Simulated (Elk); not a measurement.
## Which kernel shows the exciton? All-electron spectra of CsBr (Pm-3m)

Aim: the absorption spectrum of CsBr (Pm-3m) from independent particles, RPA, two TDDFT kernels and the Bethe-Salpeter equation.

Calculated with Elk 11.2.3 (patched build); PBE with a scissors shift, linear response and BSE, all-electron APW+lo.

The database entry behind the starting cell differs from later determinations by our own check (0.1 to 0.3 % short, probably kX units), so it need not match the best structure at ambient conditions.

## (1) Starting point

It takes space group Pm-3m (No. 221, cubic). The conventional cell has a = 4.286 Å, b = 4.286 Å, c = 4.286 Å, α = 90.00°, β = 90.00°, γ = 90.00°. Nearest to Cs lie 8 Br at 3.71 Å. Nearest to Br lie 8 Cs at 3.71 Å. Farther neighbours and most contacts between anions are not listed.

The cell and positions come from the Crystallography Open Database and are kept as given unless a step says otherwise. Spin-orbit coupling is left out unless a step names it.

## (2) Ground state

Contents of elk.in:

```
tasks
  0

xctype
  20

rgkmax
  8.5

gmaxvr
  18.0

lmaxapw
  10

lmaxo
  8

nxlo
  2

lorbcnd
  .true.

autolinengy
  .true.

tshift
  .false.

ngridk
  6 6 6

swidth
  0.0005

maxscl
  80

sppath
  './'

avec
  8.0993661701 0.0000000000 0.0000000000
  0.0000000000 8.0993661701 0.0000000000
  0.0000000000 0.0000000000 8.0993661701

atoms
  2
  'Cs.in'
  1
  0.0000000000 0.0000000000 0.0000000000
  'Br.in'
  1
  0.5000000000 0.5000000000 0.5000000000
```

Started as:

```console
$ OMP_NUM_THREADS=4 elk > log
```

Numbers of over 12 decimals in the logs are rounded to 6 here.

The log of the run:

```text
┌─────────────────────────┐
│ Elk code version 11.2.3 │
└─────────────────────────┘

All units are atomic (Hartree, Bohr, etc.)

┌─────────────────────────────────────────────────┐
│ Ground-state run starting from atomic densities │
└─────────────────────────────────────────────────┘

Lattice vectors :
   8.099366170       0.000000000       0.000000000
   0.000000000       8.099366170       0.000000000
   0.000000000       0.000000000       8.099366170

Reciprocal lattice vectors :
  0.7757625937       0.000000000       0.000000000
   0.000000000      0.7757625937       0.000000000
   0.000000000       0.000000000      0.7757625937

Unit cell volume      :    531.3162530
Brillouin zone volume :   0.4668598260

Muffin-tin inner radius fraction :   0.1000000000E-01

Nuclei treated as point charges

Species : 1 (Cs)
 parameters loaded from : Cs.in
 name : caesium
 nuclear charge    :   -55.00000000
 electronic charge :    55.00000000
 atomic mass :    242271.8146
 muffin-tin radius :    2.800000000
 number of radial points in muffin-tin :   1393
 inner part over the whole radius :   0.9975634425E-02
 number on inner part of muffin-tin    :    996
 approximate nuclear radius :   0.9115647269E-04
 number of mesh points to nuclear radius :    503
 atomic positions (lattice), magnetic fields (Cartesian) :
  1 :   0.00000000  0.00000000  0.00000000    0.00000000  0.00000000  0.00000000

Species : 2 (Br)
 parameters loaded from : Br.in
 name : bromine
 nuclear charge    :   -35.00000000
 electronic charge :    35.00000000
 atomic mass :    145656.0816
 muffin-tin radius :    2.400000000
 number of radial points in muffin-tin :    993
 inner part over the whole radius :   0.9934012010E-02
 number on inner part of muffin-tin    :    703
 approximate nuclear radius :   0.7858070945E-04
 number of mesh points to nuclear radius :    344
 atomic positions (lattice), magnetic fields (Cartesian) :
  1 :   0.50000000  0.50000000  0.50000000    0.00000000  0.00000000  0.00000000

Total number of atoms per unit cell :    2
Total muffin-tin volume :    149.8581584
 ratio of muffin-tin to unit cell volume :   0.2820507702

Spin treatment :
 spin-unpolarised

Number of Bravais lattice symmetries :   48
Number of crystal symmetries         :   48
Crystal has inversion symmetry
Real symmetric eigensolver will be used

k-point grid :      6     6     6
k-point offset :    0.000000000       0.000000000       0.000000000
k-point set is reduced with full crystal symmetry group
Total number of k-points :       20

Muffin-tin radius times maximum |G+k| :    8.500000000
 using average radius
Maximum |G+k| for APW functions       :    3.269230769
Maximum (1/2)|G+k|²                   :    5.343934911
Maximum |G| for potential and density :    18.00000000
Constant for pseudocharge density :   13
 order of it for each species :   20  20
[...]
└─────────────────┘

Energies :
 Fermi                       :    -0.75173034386065E-01
 sum of occupied eigenvalues :     -6305.9711182308
 electron kinetic            :      10968.275020458
 core electron kinetic       :      10493.525401989
 Coulomb                     :     -21080.815467549
 Coulomb potential           :     -16892.716571809
 nuclear-nuclear             :     -935.00944730186
 electron-nuclear            :     -23411.311484461
 Hartree                     :      3265.5054642142
 Madelung                    :     -12634.457181644
 xc potential                :     -381.52956687935
 exchange                    :     -280.41628645975
 correlation                 :     -4.693541
 electron entropic           :    -0.10401237457918E-11
 total energy                :     -10397.650274527

Difference between fixed linearisation and Fermi energies (dlefe) :  -0.1122659960

Density of states at Fermi energy :   0.2001451638E-06
 (states/Hartree/unit cell)

Estimated indirect band gap :   0.1849048009
 from k-point 1 to k-point 1
Estimated direct band gap   :   0.1849048009
 at k-point 1

Charges :
 core                        :    54.00000000
 valence                     :    36.00000000
 interstitial                :    3.466218968
 muffin-tins (core leakage)
  species : 1 (Cs)
   atom 1                    :    52.90943298     (  0.1215986470E-04)
  species : 2 (Br)
   atom 1                    :    33.62434805     (  0.2267147317E-04)
 total in muffin-tins        :    86.53378103
 total calculated charge     :    89.99997699
 total charge                :    90.00000000
 error                       :   0.2301180736E-04

[... loops left out ...]

┌──────────────────┐
│ Loop number : 16 │
└──────────────────┘

Energies :
 Fermi                       :     0.79447272514987E-01
 sum of occupied eigenvalues :     -6294.6667705864
 electron kinetic            :      10968.294380581
 core electron kinetic       :      10492.901782735
 Coulomb                     :     -21080.259269893
 Coulomb potential           :     -16891.081953819
 nuclear-nuclear             :     -935.00944730186
 electron-nuclear            :     -23411.316498961
 Hartree                     :      3266.0666763692
 Madelung                    :     -12634.718292984
 xc potential                :     -371.87919734860
 exchange                    :     -280.40327853407
 correlation                 :     -4.694829
 electron entropic           :    -0.10811123598400E-11
 total energy                :     -10397.062996569

Difference between fixed linearisation and Fermi energies (dlefe) :  -0.1408664500

Density of states at Fermi energy :   0.2001520150E-06
 (states/Hartree/unit cell)

Estimated indirect band gap :   0.1666538183
 from k-point 1 to k-point 1
Estimated direct band gap   :   0.1666538183
 at k-point 1

Charges :
 core                        :    54.00000000
 valence                     :    36.00000000
 interstitial                :    3.456578339
 muffin-tins (core leakage)
  species : 1 (Cs)
   atom 1                    :    53.02746749     (  0.1204322784E-04)
  species : 2 (Br)
   atom 1                    :    33.51595417     (  0.2293922037E-04)
 total in muffin-tins        :    86.54342166
 total calculated charge     :    89.99998009
 total charge                :    90.00000000
 error                       :   0.1991399738E-04

┌──────────────────────────────┐
│ Self-consistent loop stopped │
└──────────────────────────────┘

Wrote STATE.OUT
```

Wall time 18 s (4 threads of Arm Neoverse V1, shared host); peak memory 0.24 GiB; 51 s of CPU time.

Gap 4.53 eV, least direct gap 4.53 eV on this mesh.

## (3) TB09 potential

The TB09 potential is fitted to give wider gaps than a GGA at the cost of a density functional; the difference of the two least direct gaps sets the scissors shift.

Edit elk.in of step 2 so:

```diff
@@ -4,3 +4,3 @@
 xctype
-  20
+  100 208 12
 
@@ -18,9 +18,3 @@
 
-nxlo
-  2
-
 lorbcnd
-  .true.
-
-autolinengy
   .true.
@@ -37,3 +31,12 @@
 maxscl
-  80
+  35
+
+mixtype
+  3
+
+epspot
+  1.e-5
+
+epsengy
+  1.0
```

Started as:

```console
$ OMP_NUM_THREADS=4 elk > log
```

The log of the run:

```text
┌─────────────────────────┐
│ Elk code version 11.2.3 │
└─────────────────────────┘

All units are atomic (Hartree, Bohr, etc.)

┌─────────────────────────────────────────────────┐
│ Ground-state run starting from atomic densities │
└─────────────────────────────────────────────────┘

Lattice vectors :
   8.099366170       0.000000000       0.000000000
   0.000000000       8.099366170       0.000000000
   0.000000000       0.000000000       8.099366170

Reciprocal lattice vectors :
  0.7757625937       0.000000000       0.000000000
[...]
valence                     :    36.00000000
 interstitial                :    3.248655217
 muffin-tins (core leakage)
  species : 1 (Cs)
   atom 1                    :    53.11220597     (  0.1126002600E-04)
  species : 2 (Br)
   atom 1                    :    33.63913881     (  0.2082375589E-04)
 total in muffin-tins        :    86.75134478
 total calculated charge     :    89.99998475
 total charge                :    90.00000000
 error                       :   0.1524875090E-04

Tran-Blaha '09 constant c :    1.304729935

┌──────────────────────────────┐
│ Self-consistent loop stopped │
└──────────────────────────────┘

Wrote STATE.OUT
[key lines of the parts left out:]
total energy                :     -10111.617322660
```

The job ended after 79 s (4 threads; peak memory 0.3 GiB).

Gap 6.15 eV, least direct gap 6.15 eV on this mesh. The potential's own target was not met, but the gap had settled. The shift taken is 1.612 eV.

## (4) Shifted mesh for spectra

Spectra converge faster on a mesh shifted off the symmetry points, so the states are solved again there.

Edit elk.in of step 3 so:

```diff
@@ -4,3 +4,3 @@
 xctype
-  100 208 12
+  20
 
@@ -18,3 +18,9 @@
 
+nxlo
+  2
+
 lorbcnd
+  .true.
+
+autolinengy
   .true.
@@ -25,3 +31,3 @@
 ngridk
-  6 6 6
+  2 2 2
 
@@ -31,12 +37,9 @@
 maxscl
-  35
+  80
 
-mixtype
-  3
+vkloff
+  0.05 0.15 0.25
 
-epspot
-  1.e-5
-
-epsengy
-  1.0
+nempty
+  10
```

Started as:

```console
$ OMP_NUM_THREADS=4 elk > log
```

The log of the run:

```text
┌─────────────────────────┐
│ Elk code version 11.2.3 │
└─────────────────────────┘

All units are atomic (Hartree, Bohr, etc.)

┌─────────────────────────────────────────────────┐
│ Ground-state run starting from atomic densities │
└─────────────────────────────────────────────────┘

Lattice vectors :
   8.099366170       0.000000000       0.000000000
   0.000000000       8.099366170       0.000000000
   0.000000000       0.000000000       8.099366170

Reciprocal lattice vectors :
  0.7757625937       0.000000000       0.000000000
[...]
Charges :
 core                        :    54.00000000
 valence                     :    36.00000000
 interstitial                :    3.447516127
 muffin-tins (core leakage)
  species : 1 (Cs)
   atom 1                    :    53.02829493     (  0.1204342358E-04)
  species : 2 (Br)
   atom 1                    :    33.52418894     (  0.2296158574E-04)
 total in muffin-tins        :    86.55248387
 total calculated charge     :    89.99998163
 total charge                :    90.00000000
 error                       :   0.1836653314E-04

┌──────────────────────────────┐
│ Self-consistent loop stopped │
└──────────────────────────────┘

Wrote STATE.OUT
[key lines of the parts left out:]
total energy                :     -10397.060602438
```

The job ended after 12 s (4 threads; peak memory 0.24 GiB; 30 s of CPU time).

Gap 5.07 eV, least direct gap 5.07 eV on this mesh.

## (5) Independent particles

The simplest spectrum: a sum over transitions, no local fields.

Edit elk.in of step 4 so:

```diff
@@ -1,3 +1,4 @@
 tasks
-  0
+  120
+  121
 
@@ -33,8 +34,2 @@
 
-swidth
-  0.0005
-
-maxscl
-  80
-
 vkloff
@@ -44,2 +39,20 @@
   10
+
+swidth
+  0.00551
+
+scissor
+  0.05925
+
+gmaxrf
+  2.5
+
+wplot
+  302 100 0
+  0.0 0.5567
+
+optcomp
+  1 1
+  2 2
+  3 3
```

Started as:

```console
$ OMP_NUM_THREADS=4 elk > log
```

The log of the run:

```text
┌─────────────────────────────────┐
│ Elk code version 11.2.3 started │
└─────────────────────────────────┘

Info(readinput): the functional depends on the density's gradient
 muffin-tin radial points multiplied by    2.00000
 (not where nrmtscf is given)

┌────────────────────┐
│ Current task : 120 │
└────────────────────┘

Info(genpmat): 1 of 8 k-points
Info(genpmat): 2 of 8 k-points
[... further progress lines ...]

Info(writepmat):
 momentum matrix elements written to file PMAT.OUT

┌────────────────────┐
│ Current task : 121 │
└────────────────────┘
Info(dielectric): 2 of 8 k-points
Info(dielectric): 1 of 8 k-points
[... further progress lines ...]

Info(dielectric):
 dielectric tensor written to EPSILON_ij.OUT
 optical conductivity written to SIGMA_ij.OUT
 for components
  i = 1, j = 1
  i = 2, j = 2
  i = 3, j = 3

┌──────────────────┐
│ Elk code stopped │
└──────────────────┘
```

Wall time 1.6 s (4 threads); peak memory 0.17 GiB.

ε(0) = 3.11, tallest peak 5.67 at 7.57 eV.

## (6) RPA with local fields

Local fields come in through the Hartree kernel.

Edit elk.in of step 5 so:

```diff
@@ -1,4 +1,3 @@
 tasks
-  120
-  121
+  320
 
@@ -47,3 +46,3 @@
 gmaxrf
-  2.5
+  1.5
 
@@ -57,2 +56,5 @@
   3 3
+
+fxctype
+  1
```

Started as:

```console
$ OMP_NUM_THREADS=4 elk > log
```

The log of the run:

```text
┌─────────────────────────────────┐
│ Elk code version 11.2.3 started │
└─────────────────────────────────┘

Info(readinput): the functional depends on the density's gradient
 muffin-tin radial points multiplied by    2.00000
 (not where nrmtscf is given)

┌────────────────────┐
│ Current task : 320 │
└────────────────────┘
Info(tddftlr): 1 of 8 k-points
Info(tddftlr): 2 of 8 k-points
[... further progress lines ...]

Info(tddftlr):
 Dielectric tensor written to EPSILON_TDDFT_ij.OUT
 Inverse written to EPSINV_TDDFT_ij.OUT
 Macroscopic part written to EPSM_TDDFT_ij.OUT
 for components
  i = 1, j = 1
  i = 2, j = 2
  i = 3, j = 3

 Faraday angle parameters Δδ and Δβ written to FARADAY.OUT
 MOKE Kerr angle written to KERR_TDDFT.OUT
 Magnetic linear dichroism (MLD) spectrum written to MLD.OUT

 Note that the q-vector is zero and therefore the head of the
 tensor is a 3 × 3 matrix and the wings are 3 × ngrf matrices

┌──────────────────┐
│ Elk code stopped │
└──────────────────┘
```

Run time: 2.3 s. Hardware: 4 threads; peak memory 0.18 GiB.

ε(0) = 2.70, tallest peak 4.08 at 7.93 eV.

## (7) Bootstrap kernel

The bootstrap kernel is long-ranged and tied to the screening, and can bind an exciton.

Edit elk.in of step 6 so:

```diff
@@ -58,3 +58,3 @@
 fxctype
-  1
+  210
```

Started as:

```console
$ OMP_NUM_THREADS=4 elk > log
```

The log of the run:

```text
┌─────────────────────────────────┐
│ Elk code version 11.2.3 started │
└─────────────────────────────────┘

Info(readinput): the functional depends on the density's gradient
 muffin-tin radial points multiplied by    2.00000
 (not where nrmtscf is given)

┌────────────────────┐
│ Current task : 320 │
└────────────────────┘
Info(tddftlr): 1 of 8 k-points
Info(tddftlr): 2 of 8 k-points
[... further progress lines ...]
Info(tddftlr): done 10 bootstrap iterations
 head of matrix v⁻¹⸍² f_xc v⁻¹⸍² :   0.2436050861
  multiplied by -4π gives α :   -3.061231795

Info(tddftlr):
 Dielectric tensor written to EPSILON_TDDFT_ij.OUT
 Inverse written to EPSINV_TDDFT_ij.OUT
 Macroscopic part written to EPSM_TDDFT_ij.OUT
 for components
  i = 1, j = 1
  i = 2, j = 2
  i = 3, j = 3

 Faraday angle parameters Δδ and Δβ written to FARADAY.OUT
 MOKE Kerr angle written to KERR_TDDFT.OUT
 Magnetic linear dichroism (MLD) spectrum written to MLD.OUT

 Note that the q-vector is zero and therefore the head of the
 tensor is a 3 × 3 matrix and the wings are 3 × ngrf matrices

┌──────────────────┐
│ Elk code stopped │
└──────────────────┘
```

Run time: 2.6 s. Hardware: 4 threads; peak memory 0.18 GiB.

ε(0) = 3.15, tallest peak 8.95 at 6.57 eV.

## (8) Adiabatic LDA kernel

A local kernel lacks the 1/q² term that binds excitons in a solid.

Edit elk.in of step 7 so:

```diff
@@ -58,3 +58,3 @@
 fxctype
-  210
+  3
```

Started as:

```console
$ OMP_NUM_THREADS=4 elk > log
```

The log of the run:

```text
┌─────────────────────────────────┐
│ Elk code version 11.2.3 started │
└─────────────────────────────────┘

Info(readinput): the functional depends on the density's gradient
 muffin-tin radial points multiplied by    2.00000
 (not where nrmtscf is given)

┌────────────────────┐
│ Current task : 320 │
└────────────────────┘
Info(tddftlr): 1 of 8 k-points
Info(tddftlr): 2 of 8 k-points
[... further progress lines ...]

Info(tddftlr):
 Dielectric tensor written to EPSILON_TDDFT_ij.OUT
 Inverse written to EPSINV_TDDFT_ij.OUT
 Macroscopic part written to EPSM_TDDFT_ij.OUT
 for components
  i = 1, j = 1
  i = 2, j = 2
  i = 3, j = 3

 Faraday angle parameters Δδ and Δβ written to FARADAY.OUT
 MOKE Kerr angle written to KERR_TDDFT.OUT
 Magnetic linear dichroism (MLD) spectrum written to MLD.OUT

 Note that the q-vector is zero and therefore the head of the
 tensor is a 3 × 3 matrix and the wings are 3 × ngrf matrices

┌──────────────────┐
│ Elk code stopped │
└──────────────────┘
```

It took 6 s on 4 threads; peak memory 0.18 GiB; 11 s of CPU time.

ε(0) = 2.85, tallest peak 4.57 at 7.57 eV.

## (9) Inverse dielectric matrix

The static inverse dielectric matrix screens the electron-hole attraction in the next steps.

Edit elk.in of step 8 so:

```diff
@@ -1,3 +1,3 @@
 tasks
-  320
+  180
 
@@ -46,3 +46,3 @@
 gmaxrf
-  1.5
+  2.5
 
@@ -56,5 +56,2 @@
   3 3
-
-fxctype
-  3
```

Started as:

```console
$ OMP_NUM_THREADS=4 elk > log
```

The log of the run:

```text
┌─────────────────────────────────┐
│ Elk code version 11.2.3 started │
└─────────────────────────────────┘

Info(readinput): the functional depends on the density's gradient
 muffin-tin radial points multiplied by    2.00000
 (not where nrmtscf is given)

┌────────────────────┐
│ Current task : 180 │
└────────────────────┘

Info(epsinv): 1 of 4 q-points
Info(epsinv): 2 of 4 q-points
[... further progress lines ...]

Info(writeepsinv):
 inverse RPA dielectric function, ϵ⁻¹(G,G',q,w), written to EPSINV.OUT

┌──────────────────┐
│ Elk code stopped │
└──────────────────┘
```

Wall time 13 s (4 threads); peak memory 0.19 GiB.

## (10) BSE

Light makes an electron and a hole together. The Bethe-Salpeter equation adds their screened attraction and their exchange, in a window of bands around the gap.

Edit elk.in of step 9 so:

```diff
@@ -1,3 +1,5 @@
 tasks
-  180
+  185
+  186
+  187
 
@@ -57,2 +59,8 @@
 
+nvbse
+  3
+
+ncbse
+  3
+
 sppath
```

Started as:

```console
$ OMP_NUM_THREADS=4 elk > log
```

The log of the run:

```text
┌─────────────────────────────────┐
│ Elk code version 11.2.3 started │
└─────────────────────────────────┘

Info(readinput): the functional depends on the density's gradient
 muffin-tin radial points multiplied by    2.00000
 (not where nrmtscf is given)

┌────────────────────┐
│ Current task : 185 │
└────────────────────┘

Info(writehmlbse): setting up BSE Hamiltonian matrix
Info(hmlxbse): 1 of 8 k-points
Info(hmlxbse): 2 of 8 k-points
[... further progress lines ...]

Info(writehmlbse): BSE Hamiltonian matrix written to HMLBSE.OUT

┌────────────────────┐
│ Current task : 186 │
└────────────────────┘
Info(writeevbse): diagonalising the BSE Hamiltonian matrix

Info(writeevbse):
 BSE eigenvectors and eigenvalues written to EVBSE.OUT
 BSE eigenvalues written to EIGVAL_BSE.OUT

┌────────────────────┐
│ Current task : 187 │
└────────────────────┘

Info(dielectric_bse):
 dielectric tensor written to EPSILON_BSE_ij.OUT
 for components
  i = 1, j = 1
  i = 2, j = 2
  i = 3, j = 3

┌──────────────────┐
│ Elk code stopped │
└──────────────────┘
```

Run time: 3.1 s. Hardware: 4 threads; peak memory 0.19 GiB; 11 s of CPU time.

ε(0) = 2.24, tallest peak 8.17 at 5.07 eV; lowest state 5.052 eV.

The ε₂, BSE has structure finer than the step of the table below, so its rows give means over 0.5 eV, whole bins alone (the curve runs from 0 to 15.1 eV). Peaks (eV: height): 5.07: 8.17, 6.52: 4.23, 8.18: 2.35.

Broadening 0.15 eV; scissors 1.61 eV from TB09; shifted mesh; transition window only; mean of xx, yy and zz. Limits: finite bands, cutoff and mesh; coarse k mesh; exciton not shown settled in the k mesh. The ε₂, BSE by photon energy; means over each step:

```
photon energy (eV)  ε₂, BSE
               0.5  0.00564
               1.0   0.0119
               1.5   0.0194
               2.0   0.0294
               2.5   0.0442
               3.0   0.0684
               3.5    0.115
               4.0    0.230
               4.5    0.747
               5.0     5.28
               5.5     3.28
               6.0     3.12
               6.5     3.55
               7.0     1.20
               7.5     1.38
               8.0     1.87
               8.5    0.994
               9.0    0.548
               9.5    0.329
              10.0    0.179
              10.5   0.0553
              11.0   0.0346
              11.5   0.0251
              12.0   0.0193
              12.5   0.0154
              13.0   0.0127
              13.5   0.0106
              14.0  0.00896
              14.5  0.00769
```

(Continued in part 2 of 2.)

[Paths, hosts, dates, memory and timing lines, banners, echoed tables and standing remarks are left out of the program output.]

[Logs are printed without paths, hosts, clocks, repeated set-up lines and the standing remarks that a program may print on its own settings, such as how far it seeks lower states.]

[Runs of the session that timed out or met a known fault of the program may be left out.]

[Hosts, paths, dates, database ids (printed as entryN), source tags and the programs' standing remarks are cut or masked in the printed files.]
